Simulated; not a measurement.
**CdCl2 (model structure): what the settings do to the optical spectrum**

Settings are changed, step by step, from a base run on CdCl2 (model structure). The structure is a model built here, which may or may not match a known phase.

Calculated with an electronic-structure code; DFT, PBE, plane-wave PAW, default files, scalar-relativistic, independent-particle optical response without local fields.

In doubt: masses and optical values from hybrid runs of this build are listed as unsure, which bears on optical spectra.

## (1) The starting structure

The cell holds 3 atoms: 1 Cd and 2 Cl. Its edges and angles: a = 3.925 Å, b = 3.925 Å, c = 29.459 Å, α = 90.0°, β = 90.0°, γ = 90.0°. All Zn replaced by Cd in a single layer of ZnCl2. Vacuum lies along c. The height across the vacuum is the one that the program set for its solve, not the one typed.

## (2) Relaxation

The structure was built or cut out here, so it is relaxed before any spectrum is computed.

This step: DFT, PBE, plane-wave PAW, default files, scalar-relativistic, relaxation.

Contents of input.yaml:

```yaml
crystal:
  lattice:
    - [3.92472393, 0.0, 0.0]
    - [0.0, 3.92472393, 0.0]
    - [0.0, 0.0, 18.6675]
  atoms:
    - { symbol: Cd, position: [0.0, 0.0, 0.5] }
    - { symbol: Cl, position: [0.5, 0.0, 0.57578716] }
    - { symbol: Cl, position: [0.0, 0.5, 0.42421284] }
  periodic: [true, true, false]
kpoints:
  mp_grid: { grid: [7, 7, 1] }
scf:
  occupations: { method: fermi_dirac, width: 0.05 }
hamiltonian:
  xc: pbe
  pseudopotentials: { kind: paw }
output:
  forces: true
  stress: true
relax:
  f_tol: 0.02
  max_steps: 50
  cell: {}
```

Started as:

```sh
$ dft run input.yaml --threads 4 --pin off --max-ram 8192MiB --backend cpu --events-out ev --progress --plain --runs-dir out
```

Numbers of over 12 decimals in the logs are rounded to 6 here.

What it wrote:

```text
[...]
--- Relaxed structure (6 steps of the walk, 6 accepted, 1 SCFs on fresh bases) ---
  F+E_penalty+E_count = -10416.62402287 eV   max|allowed force component| = 8.579e-4 eV/Å   (the final SCF, on the basis selected at the relaxed cell)
  cell:  # Å, volume = 489.1229 Å³
    - [4.074739, 0, 0]
    - [0, 4.074739, 0.0]
    - [0, 0.0, 29.4590272372]
  atoms:
    - { symbol: Cd, position: [0, 0, 0.316838] }
    - { symbol: Cl, position: [0.5, 0, 0.366521] }
    - { symbol: Cl, position: [0, 0.5, 0.267156] }
[key lines of the parts left out:]
SCF converged after 6 iterations
Free energy (F): -10416.624023 eV
Fermi energy:    -6.078289 eV
P = ½ c Tr σ = 0.0045 N/m
```

Run time: 20 s. Hardware: 4 threads of AMD EPYC 7R43, shared host; peak memory 0.73 GiB.

With the open boundary the program solves in a cell lengthened to 29.5 Å along the normal; volumes below are of that cell.

Relaxation path:

```tsv
step	energy less that of the first step (eV)	largest force component (eV/Å)	volume (Å³)
1	0.0000	0.8314	453.77
2	-0.1132	0.0461	462.76
3	-0.1183	0.0110	468.80
4	-0.1241	0.0499	483.59
5	-0.1248	0.0261	488.43
6	-0.1250	0.0009	489.12
7*	-0.1258	0.0009	489.12
```

Relaxation steps marked * repeat the geometry before them on a plane-wave basis chosen anew for their cell, so energy and pressure can jump there.

The run keeps the 8 symmetry operations that it works with, so distortions that break them were not tested.

```tsv
cell as run	before	after	change
a (Å)	3.925	4.075	+3.8 %
b (Å)	3.925	4.075	+3.8 %
```

The atoms that moved most (Å, along periodic axes as changes of fractional coordinates times the final cell, across vacuum about the mean position):

```tsv
atom	dx	dy	dz	length
Cl3	0.000	0.000	-0.049	0.049
Cl2	0.000	0.000	0.049	0.049
```

Final coordinates:

```
Cd Cl
1.0
     4.07474    0.00000    0.00000
     0.00000    4.07474    0.00000
     0.00000    0.00000   29.45903
Cd Cl
1 2
Direct
  0.00000 0.00000 0.31684
  0.50000 0.00000 0.36652
  0.00000 0.50000 0.26716
```

The relaxation ends with a largest force component of 8.6e-4 eV/Å.

## (3) Spectrum

The spectrum is a sum over vertical transitions between filled and empty bands at the fixed density, so many empty bands are needed.

This step: DFT, PBE, plane-wave PAW, default files, scalar-relativistic, independent-particle optical response without local fields.

Contents of input.yaml:

```yaml
crystal:
  lattice:
    - [4.0747388429, 0.0, 0.0]
    - [0.0, 4.0747388429, 0.0]
    - [0.0, 0.0, 17.93]
  atoms:
    - { symbol: Cd, position: [0.0, 0.0, 0.5] }
    - { symbol: Cl, position: [0.5, 0.0, 0.5816279707] }
    - { symbol: Cl, position: [0.0, 0.5, 0.4183720293] }
kpoints:
  mp_grid: { grid: [7, 7, 1] }
scf:
  occupations: { method: fixed }
hamiltonian:
  xc: pbe
  pseudopotentials: { kind: paw }
output:
  optics:
    e_range: [0, 10]
    de: 0.05
    sigma: 0.05
    nscf_kmesh: { grid: [12, 12, 1] }
    bands: { spectra_wanted_up_to: 10 }
```

What it wrote:

```text
[...]
Crystal: 3 atoms, lattice volume = 297.701 Å³
Basis set: ecut = 420 eV, 5851 PW (Γ)
Bands: 21, of which v1, the nominal top of the filled ones, is band 17 counted from 1 (16 counted from 0)
[...]
k-points: 10 of 49
[...]
SCF 1 converged in 8 iterations: F = -10416.624038 eV  dr2 = 8.53e-12
[...]
SCF converged after 8 iterations
Free energy (F): -10416.624038 eV
[...]
Fermi energy:    -4.996699 eV
[...]
(head of the table of spectra)
# eps_inf(xx yy zz) = 1.728607 1.728607 1.701016
# eps_inf_bands = all
# eps_inf_summed_bands(xx yy zz) = 1.651277 1.651277 1.625021
# eps_inf_completed(xx yy zz) = 1.728607 1.728607 1.701016
# k_sum = mesh_cells
# eps2_relative_error = 0.0018
# eps_inf_relative_error = 0.0060
# f_sum_n_eff(xx yy zz) = 11.880440 11.880440 11.982412 of n_electrons = 34.000000
# f_sum_n_eff_momentum_only(xx yy zz) = 13.056665 13.056665 13.373433
# n_bands = 37
# n_bands_set_by = photon_energy
# valid_up_to_ev = 13.927282
# evaluated_top_ev = 116.150000
# all_electron_strengths = true
# band_completion = completed
# lanczos_steps = 12
# wanted_up_to_ev = 10.000000
# change_inside_cells = 0.0023 (estimated)
```

Elapsed: 32 s, on 4 threads; peak memory 0.92 GiB.

This step gave:

```
static polarisability along x                         : 1.040 Å
onset (0.5 % absorbance, or the direct gap if higher) : 3.646 eV
strongest absorbance peak                             : 8.120 eV
peak absorbance                                       : 12.52 %
least direct gap on the mesh                          : 3.646 eV
bands summed                                          : 37
spectra valid up to                                   : 13.93 eV
program's estimate of the k-sum error in Im epsilon   : 0.18 %
electrons in the f-sum                                : 11.88
```

The absorbance of the free sheet, E ∥ x or y has structure finer than the step of the table below, so its rows give means over 0.25 eV, whole bins alone (the curve runs from 0 to 10 eV). Peaks (eV: height): 5.400: 7.55, 6.950: 5.17, 8.100: 12.3, 8.650: 9.48.

The absorbance of the free sheet, E ∥ x or y by photon energy; means over each step:

photon energy (eV), absorbance of the free sheet, E ∥ x or y (%) and a bar:
```
     3.25        0.0 
     3.50        0.1 
     3.75        1.3 ####
     4.00        1.4 ####
     4.25        1.4 ####
     4.50        1.6 #####
     4.75        2.4 #######
     5.00        2.6 ########
     5.25        4.8 ###############
     5.50        5.3 #################
     5.75        3.2 ##########
     6.00        2.6 ########
     6.25        2.8 #########
     6.50        2.6 ########
     6.75        2.6 ########
     7.00        3.9 ############
     7.25        3.0 #########
     7.50        4.0 #############
     7.75        6.9 ######################
     8.00        9.6 ##############################
     8.25        9.3 #############################
     8.50        6.2 ###################
     8.75        8.4 ##########################
     9.00        7.6 ########################
     9.25        4.7 ###############
     9.50        6.9 ######################
     9.75        7.8 ########################
```

## (4) PBE on a coarse mesh, 6×6×1

A hybrid is affordable only on a coarse mesh and without interpolation, so the base functional is run as a yardstick in that way too.

input.yaml, the sections that differ from step 3:

```yaml
kpoints:
  mp_grid: { grid: [4, 4, 1] }
scf:
  occupations: { method: fixed }
  n_extra_bands: 16
output:
  optics:
    e_range: [0, 10]
    de: 0.05
    sigma: 0.15
    nscf_kmesh: { grid: [6, 6, 1] }
    kdotp_interpolation: "off"
    bands: scf
# crystal, hamiltonian: as in step 3
```

What it wrote:

```text
[...]
Crystal: 3 atoms, lattice volume = 297.701 Å³
Basis set: ecut = 420 eV, 5851 PW (Γ)
Bands: 33, of which v1, the nominal top of the filled ones, is band 17 counted from 1 (16 counted from 0)
[...]
k-points: 6 of 16
[...]
SCF 1 converged in 10 iterations: F = -10416.621035 eV  dr2 = 1.80e-13
[...]
SCF converged after 10 iterations
Free energy (F): -10416.621035 eV
[...]
Fermi energy:    -4.994536 eV
[...]
(head of the table of spectra)
# eps_inf(xx yy zz) = 1.631976 1.631976 1.601910
# eps_inf_bands = summed_by_request
# eps_inf_summed_bands(xx yy zz) = 1.631976 1.631976 1.601910
# k_sum = mesh_points (output.optics.kdotp_interpolation: off)
# eps_inf_relative_error = 0.0150
# f_sum_n_eff(xx yy zz) = 10.703177 10.703177 10.749699 of n_electrons = 34.000000
# f_sum_n_eff_momentum_only(xx yy zz) = 11.655496 11.655496 11.788241
# n_bands = 33
# valid_up_to_ev = 12.473121
# evaluated_top_ev = 115.250000
# all_electron_strengths = true
```

Wall time 3.7 s (4 threads); peak memory 0.52 GiB; 13 s of CPU time.

This step gave:

- static polarisability along x: 0.9017 Å
- least direct gap on the mesh: 3.644 eV
- bands summed: 33
- spectra valid up to: 12.47 eV
- electrons in the f-sum: 10.70

The sum runs over mesh points 0.26 Å⁻¹ apart with no interpolation, so peaks are partly noise of the mesh and static values carry its error.

The absorbance of the free sheet has structure finer than the step of the table below, so its rows give means over 0.25 eV, whole bins alone (the curve runs from 0 to 10 eV). Peaks (eV: height): base run 5.400: 7.55, 6.950: 5.17, 8.100: 12.3, 8.650: 9.48; PBE on a coarse mesh, 6×6×1 5.300: 6.96, 6.050: 4.75, 6.950: 3.92, 7.350: 4.91, 8.150: 12.2, 9.000: 9.68.

The runs together. Table of absorbance of the free sheet by photon energy; means over each step:

```tsv
photon energy (eV)	base run (%)	PBE on a coarse mesh, 6×6×1 (%)
3.00	0	0
3.25	0	0.00789
3.50	0.0663	0.468
3.75	1.31	0.841
4.00	1.42	1.69
4.25	1.39	1.02
4.50	1.55	2.10
4.75	2.37	2.44
5.00	2.64	2.35
5.25	4.81	5.80
5.50	5.29	3.73
5.75	3.16	2.02
6.00	2.62	4.17
6.25	2.79	3.33
6.50	2.56	2.52
6.75	2.62	2.58
7.00	3.92	3.36
7.25	2.99	3.51
7.50	4.04	3.84
7.75	6.90	6.14
8.00	9.61	9.99
8.25	9.31	9.31
8.50	6.22	6.73
8.75	8.41	7.60
9.00	7.65	8.65
9.25	4.73	4.90
9.50	6.91	6.53
9.75	7.83	6.81
```

The static polarisability goes from 1.04 to 0.902 Å and the least direct gap hardly moves (3.646 to 3.644 eV), in 12 % of the base run's time. The lines are 0.15 eV wide here and 0.05 eV there, which moves peaks by itself.

## (5) Hybrid HSE06

A hybrid functional mixes in exact exchange, which opens the gap towards quasiparticle values at a higher cost.

This step: DFT, HSE06, plane-wave PAW, default files, scalar-relativistic, independent-particle optical response without local fields.

Edit input.yaml of step 4 so:

```diff
@@ -15,3 +15,3 @@
 hamiltonian:
-  xc: pbe
+  xc: hse06
   pseudopotentials: { kind: paw }
@@ -23,3 +23,2 @@
     nscf_kmesh: { grid: [6, 6, 1] }
-    kdotp_interpolation: "off"
     bands: scf
```

What it wrote:

```text
[...]
Crystal: 3 atoms, lattice volume = 297.701 Å³
Basis set: ecut = 420 eV, 5851 PW (Γ)
Bands: 33, of which v1, the nominal top of the filled ones, is band 17 counted from 1 (16 counted from 0)
[...]
k-points: 6 of 16
[...]
SCF 3 converged in 6 iterations: F = -10421.814148 eV  dr2 = 8.10e-12
[...]
SCF 4 converged in 3 iterations: F = -10421.814149 eV  dr2 = 4.29e-12
[...]
Free energy (F): -10421.814149 eV
[...]
Fermi energy:    -5.986147 eV
[...]
(head of the table of spectra)
# eps_inf(xx yy zz) = 1.475366 1.475366 1.457552
# eps_inf_bands = summed_by_request
# eps_inf_summed_bands(xx yy zz) = 1.475366 1.475366 1.457552
# k_sum = mesh_points (a hybrid's exchange is known at the k-points alone)
# f_sum_n_eff(xx yy zz) = 11.447779 11.447779 11.401077 of n_electrons = 34.000000
# f_sum_n_eff_momentum_only(xx yy zz) = 9.742543 9.742543 9.716482
# n_bands = 33
# valid_up_to_ev = 11.389547
# evaluated_top_ev = 121.800000
# all_electron_strengths = true
```

Wall time 6.3 min (4 threads); peak memory 2.8 GiB.

This step gave:

* static polarisability along x: 0.6783 Å
* least direct gap on the mesh: 5.061 eV
* spectra valid up to: 11.39 eV
* electrons in the f-sum: 11.45

The sum runs over mesh points 0.26 Å⁻¹ apart with no interpolation, so peaks are partly noise of the mesh and static values carry its error.

The absorbance of the free sheet has structure finer than the step of the table below, so its rows give means over 0.5 eV, whole bins alone (the curve runs from 0 to 10 eV). Peaks (eV: height): yardstick 5.30: 6.96, 6.05: 4.75, 6.95: 3.92, 7.35: 4.91, 8.15: 12.2, 9.00: 9.68; hybrid HSE06 5.50: 2.43, 6.10: 3.42, 6.80: 7.21, 7.55: 5.06, 8.70: 6.70, 9.45: 12.4.

The runs together. Table of absorbance of the free sheet by photon energy; means over each step:

```tsv
photon energy (eV)	yardstick (%)	hybrid HSE06 (%)
3.0	6.4e-5	0
3.5	0.475	0
4.0	1.34	0
4.5	1.85	0.00122
5.0	3.04	0.649
5.5	4.02	1.60
6.0	3.52	2.31
6.5	2.62	2.97
7.0	3.02	4.17
7.5	4.30	3.59
8.0	9.59	3.04
8.5	7.20	4.06
9.0	7.47	5.10
9.5	6.15	9.98
```

Against “PBE on a coarse mesh, 6×6×1”: The static polarisability goes from 0.902 to 0.678 Å and the least direct gap goes from 3.64 to 5.06 eV, at 101 times that run's time.

## (6) Sum at the mesh points, 12×12×1

Without k·p interpolation the sum runs over the mesh points alone, as most programs do it; it is cheaper and noisier.

This step: DFT, PBE, plane-wave PAW, default files, scalar-relativistic, independent-particle optical response without local fields.

Edit input.yaml of step 5 so:

```diff
@@ -10,8 +10,7 @@
 kpoints:
-  mp_grid: { grid: [4, 4, 1] }
+  mp_grid: { grid: [7, 7, 1] }
 scf:
   occupations: { method: fixed }
-  n_extra_bands: 16
 hamiltonian:
-  xc: hse06
+  xc: pbe
   pseudopotentials: { kind: paw }
@@ -21,4 +20,5 @@
     de: 0.05
-    sigma: 0.15
-    nscf_kmesh: { grid: [6, 6, 1] }
-    bands: scf
+    sigma: 0.05
+    nscf_kmesh: { grid: [12, 12, 1] }
+    kdotp_interpolation: "off"
+    bands: { spectra_wanted_up_to: 10 }
```

What it wrote:

```text
[...]
Crystal: 3 atoms, lattice volume = 297.701 Å³
Basis set: ecut = 420 eV, 5851 PW (Γ)
Bands: 21, of which v1, the nominal top of the filled ones, is band 17 counted from 1 (16 counted from 0)
[...]
k-points: 10 of 49
[...]
SCF 1 converged in 8 iterations: F = -10416.624038 eV  dr2 = 8.53e-12
[...]
SCF converged after 8 iterations
Free energy (F): -10416.624038 eV
[...]
Fermi energy:    -4.996699 eV
[...]
(head of the table of spectra)
# eps_inf(xx yy zz) = 1.728512 1.728512 1.700819
# eps_inf_bands = all
# eps_inf_summed_bands(xx yy zz) = 1.651182 1.651182 1.624831
# eps_inf_completed(xx yy zz) = 1.728512 1.728512 1.700819
# k_sum = mesh_points (output.optics.kdotp_interpolation: off)
# eps_inf_relative_error = 0.0029
# f_sum_n_eff(xx yy zz) = 11.876901 11.876901 11.974634 of n_electrons = 34.000000
# f_sum_n_eff_momentum_only(xx yy zz) = 13.053038 13.053038 13.358979
# n_bands = 37
# n_bands_set_by = photon_energy
# valid_up_to_ev = 13.927282
# evaluated_top_ev = 116.050000
# all_electron_strengths = true
# band_completion = completed
# lanczos_steps = 11
# wanted_up_to_ev = 10.000000
```

It took 18 s on 4 threads; peak memory 0.8 GiB.

Read-outs, printed or worked out from the files:

| Quantity | Value |
| --- | --- |
| static polarisability along x | 1.039 Å |
| least direct gap on the mesh | 3.646 eV |
| bands summed | 37 |
| spectra valid up to | 13.93 eV |
| electrons in the f-sum | 11.88 |

The sum runs over mesh points 0.13 Å⁻¹ apart with no interpolation, so peaks are partly noise of the mesh and static values carry its error.

The absorbance of the free sheet has structure finer than the step of the table below, so its rows give means over 0.5 eV, whole bins alone (the curve runs from 0 to 10 eV). Peaks (eV: height): base run 5.40: 7.55, 6.95: 5.17, 8.10: 12.3, 8.65: 9.48; sum at the mesh points, 12×12×1 5.35: 8.29, 7.80: 9.14, 8.10: 11.8, 8.55: 8.48, 8.70: 11.1, 9.00: 11.3, 9.75: 11.8.

The runs together. Table of absorbance of the free sheet by photon energy; means over each step:

```tsv
photon energy (eV)	base run (%)	sum at the mesh points, 12×12×1 (%)
3.0	0	0
3.5	0.320	0.286
4.0	1.43	1.47
4.5	1.71	1.63
5.0	2.83	2.73
5.5	4.98	5.31
6.0	2.69	2.77
6.5	2.63	2.20
7.0	3.41	3.37
7.5	4.24	4.24
8.0	9.52	9.56
8.5	7.25	7.44
9.0	7.27	7.06
9.5	6.21	6.15
```

The static polarisability stays at 1.04 Å and the least direct gap stays at 3.65 eV, in 56 % of the base run's time.

(Part 1 of 2 ends here.)

[Logs are printed without paths, hosts, clocks, repeated set-up lines and the standing remarks that a program may print on its own settings, such as how far it seeks lower states.]

[Hosts, paths, dates, database ids (printed as entryN), source tags and the programs' standing remarks are cut or masked in the printed files.]
